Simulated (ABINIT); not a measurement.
# Excitons of InP (F-43m): kernels and approximations, part 2 of 2

Wanted: excitons and ε₂ of InP (F-43m), with cost.

ABINIT 10.8.3; PBE and many-body steps on it, plane waves. Known limits of the many-body steps: not at the basis limit; mesh may overstate the screening; no spin-orbit coupling; coarse k mesh; bindings not settled in the k mesh.

So far. Step 13 (k mesh (10×10×10)): The lowest state lies at 1.270 eV, 0.098 eV under the direct gap. Step 14 (Empty states on the mesh, 12×12×12 mesh, 25 bands): On this mesh the gap is 0.709 eV.

The database entry behind the starting cell differs from later determinations by our own check (0.1 to 0.3 % short, probably kX units), so it need not match the best structure at ambient conditions.

## 15. k mesh (12×12×12)

This step: Bethe-Salpeter equation on PBE with a scissors shift, plane waves, norm-conserving pseudopotentials.

run.abi reads:

```
acell 3*1.0 Angstrom
rprim 
  -0.000000000000 2.930500000000 2.930500000000
  2.930500000000 -0.000000000000 2.930500000000
  2.930500000000 2.930500000000 -0.000000000000
ntypat 2
znucl 49 15
natom 2
typat 1 2
xred 
  0.000000000000 0.000000000000 0.000000000000
  0.250000000000 0.250000000000 0.250000000000
pp_dirpath "pseudos"
pseudos "In.upf, P.upf"
ecut 33
ngkpt 12 12 12
nshiftk 1
shiftk 0 0 0
kptopt 1
chksymbreak 0
istwfk *1
occopt 1
irdwfk 1
optdriver 99
bs_calctype 1
mbpt_sciss 0.660 eV
bs_loband 11
nband 14
bs_exchange_term 1
bs_coulomb_term 21
bs_coupling 0
bs_algorithm 1
bs_freq_mesh 0 4 0.05 eV
zcut 0.1 eV
ecuteps 3
ecutwfn 16.5
inclvkb 2
mdf_epsinf 11.27
irdden 1
indata_prefix "in"
outdata_prefix "out"
tmpdata_prefix "tmp"
```

Started as:

```console
$ OMP_NUM_THREADS=1 mpirun -n 4 abinit run.abi > log
```

The job ended after 11 min (4 MPI ranks of Arm Neoverse V2, shared host; peak memory 1.3 GiB).

Numbers from this step:

```yaml
direct_gap_of_the_transition_levels: 1.369 eV
transitions_in_the_window: 5184
first_strong_exciton_over_a_fiftieth_of_the_strongest_listed: 1.287 eV
lowest_state: 1.287 eV
binding_of_the_lowest_state_below_the_direct_gap: 0.08229 eV
coulomb_term_of_one_mesh_cell: 0.08189 eV
```

The binding is 1.0 times the screened Coulomb term of one mesh cell (0.08 eV), so it is not shown settled.

The lowest state lies at 1.287 eV, 0.082 eV under the direct gap.

Mean over the three Cartesian directions of q; broadening 0.1 eV; transition window only. Limits: finite bands, cutoff and mesh; no spin-orbit coupling; exciton not shown settled in the k mesh. ε₂ against photon energy; read off at these points:

```csv
photon energy (eV),BSE,no electron-hole interaction,"Kohn-Sham, no shift"
0.00,0,0,0
0.10,0.02,0.0155,0.0647
0.20,0.0408,0.0315,0.141
0.30,0.0634,0.0486,0.250
0.45,0.103,0.0782,0.593
0.55,0.137,0.102,1.25
0.65,0.180,0.132,3.15
0.75,0.241,0.172,3.67
0.85,0.335,0.229,1.59
0.95,0.499,0.319,0.902
1.05,0.844,0.483,0.740
1.15,1.77,0.843,0.817
1.30,4.69,2.94,1.59
1.40,2.29,3.94,3.53
1.50,1.21,1.77,3.99
1.60,0.939,0.979,2.09
1.70,0.994,0.781,1.71
1.80,1.37,0.833,2.33
1.90,2.57,1.16,4.01
2.00,5.42,2.18,4.68
2.05,5.36,3.29,4.71
2.15,2.84,4.23,4.65
2.25,2.17,2.22,4.84
2.35,2.81,1.72,8.35
2.45,4.99,2.23,12.0
2.55,6.27,3.86,9.28
2.65,6.45,4.73,8.27
2.80,6.65,4.77,7.71
2.90,11.7,4.69,8.74
3.00,15.7,7.92,10.9
3.10,11.3,11.9,13.0
3.20,9.13,9.61,9.60
3.30,9.32,8.25,6.93
3.40,9.72,7.93,8.03
3.50,11.5,8.10,9.93
3.65,13.6,10.7,9.69
3.75,9.36,13.0,11.5
3.85,6.76,10.1,12.1
3.95,7.84,7.02,13.4
```

The window of bands is narrower than in the first exciton run, so this row is not like for like with it.

## 16. Triplet (no exchange term)

run.abi, as its differences from that of step 15:

```diff
@@ -15,3 +15,3 @@
 ecut 33
-ngkpt 12 12 12
+ngkpt 4 4 4
 nshiftk 1
@@ -27,5 +27,5 @@
 bs_loband 11
-nband 14
-bs_exchange_term 1
-bs_coulomb_term 21
+nband 15
+bs_exchange_term 0
+bs_coulomb_term 11
 bs_coupling 0
@@ -37,4 +37,3 @@
 inclvkb 2
-mdf_epsinf 11.27
-irdden 1
+irdscr 1
 indata_prefix "in"
```

The job ended after 3.5 s (4 MPI ranks; peak memory 0.29 GiB).

The lowest triplet lies at 1.294 eV; without spin-orbit coupling triplets are dark, so no spectrum is read.

## 17. Window without empty bands

run.abi, as its differences from that of step 16:

```diff
@@ -27,4 +27,4 @@
 bs_loband 11
-nband 15
-bs_exchange_term 0
+nband 13
+bs_exchange_term 1
 bs_coulomb_term 11
@@ -33,3 +33,3 @@
 bs_freq_mesh 0 4 0.05 eV
-zcut 0.1 eV
+zcut 0.15 eV
 ecuteps 3
```

Wall time 1.8 s (4 MPI ranks); peak memory 0.06 GiB.

The run stopped with an error after 1.8 s.

The program's words: BSp%nbnds cannot be smaller than homo while BSp%nbnds = 13 and Dtset%nelect =    26.00

The fault put into this input: window without empty bands.

## 18. The runs together

Times are wall times on 4 MPI ranks of Arm Neoverse V2, shared host, good to a factor of about two.

```
                       run      mesh  transitions  broadening (eV)  direct gap (eV)  lowest state (eV)  binding (eV)  mesh cell's term (eV)  tallest peak (eV)  height     time
                  excitons     4×4×4          384              0.1            1.369              1.319         0.050                  0.062               1.30     119    3.5 s
           model screening     4×4×4          192              0.1            1.369              1.143         0.226                  0.246               1.15     117    2.6 s
            k mesh (6×6×6)     6×6×6          648              0.1            1.369              1.208         0.160                  0.164               1.20    34.7    6.7 s
            k mesh (8×8×8)     8×8×8         1536              0.1            1.369              1.246         0.122                  0.123               2.90    21.0     32 s
         k mesh (10×10×10)  10×10×10         3000              0.1            1.369              1.270         0.098                  0.098               2.95    13.9  2.5 min
         k mesh (12×12×12)  12×12×12         5184              0.1            1.369              1.287         0.082                  0.082               3.00    15.7   11 min
triplet (no exchange term)     4×4×4          384              0.1            1.369              1.294         0.075                  0.062                  -       -    3.5 s
```

## 19. Results

```json
{"excitons": "lowest state 1.319 eV (not settled in the k mesh)", "model screening": "lowest state 1.143 eV (not settled in the k mesh)", "k mesh (6×6×6)": "lowest state 1.208 eV (not settled in the k mesh)", "k mesh (8×8×8)": "lowest state 1.246 eV (not settled in the k mesh)", "k mesh (10×10×10)": "lowest state 1.270 eV (not settled in the k mesh)", "k mesh (12×12×12)": "lowest state 1.287 eV (not settled in the k mesh)", "triplet (no exchange term)": "lowest state 1.294 eV (not settled in the k mesh)"}
```

What this shows: On the 4×4×4 mesh the lowest exciton lies at 1.319 eV, 0.050 eV below the direct gap; one cell of the mesh carries a screened Coulomb term of 0.06 eV, so this binding is not shown settled. Between the two densest meshes the binding falls by 0.99 of the fall in the mesh cell's term (the screened Coulomb energy of a charge repeated on the supercell that the mesh stands for). The binding is still 1.0 times that term, so the mesh does not resolve the exciton and no limit can be drawn. Model screening, against «excitons (4×4×4)»: the lowest state moves by −0.177 eV (keys changed: nband, bs_coulomb_term, irdscr, mdf_epsinf and irdden). k mesh (6×6×6), against «model screening (4×4×4)»: the lowest state moves by +0.066 eV (keys changed: ngkpt). k mesh (8×8×8), against «k mesh (6×6×6)»: the lowest state moves by +0.038 eV (keys changed: ngkpt). k mesh (10×10×10), against «k mesh (8×8×8)»: the lowest state moves by +0.024 eV (keys changed: ngkpt). k mesh (12×12×12), against «k mesh (10×10×10)»: the lowest state moves by +0.016 eV (keys changed: ngkpt). Triplet (no exchange term), against «excitons (4×4×4)»: the lowest state moves by −0.025 eV (keys changed: bs_exchange_term). Triplets are dark. Lines within a few meV of each other can be one level split by numerical noise, or distinct levels. Screening is static and electronic alone, and only transitions inside the band window count. The 4×4×4 mesh is coarse for this cell, which bears on the long-range parts of exchange and screening. The many-body steps are scalar-relativistic: spin-orbit coupling is not in them.

[Paths, hosts, dates, memory and timing lines, banners, echoed tables and standing remarks are left out of the program output.]

[Logs are printed without paths, hosts, clocks, repeated set-up lines and the standing remarks that a program may print on its own settings, such as how far it seeks lower states.]

[Runs of the session that timed out or met a known fault of the program may be left out.]

[Hosts, paths, dates, database ids (printed as entryN), source tags and the programs' standing remarks are cut or masked in the printed files.]

[G0W0 gaps are taken among the corrected bands and points alone; a level outside them can change the order at an edge.]

[Where the unnamed code stands beside ABINIT at settings called matched, ABINIT's density can come from a denser mesh and the files from another edition; pairs whose starting gaps differed by over 0.03 eV were left out, so agreement reads better than it is.]
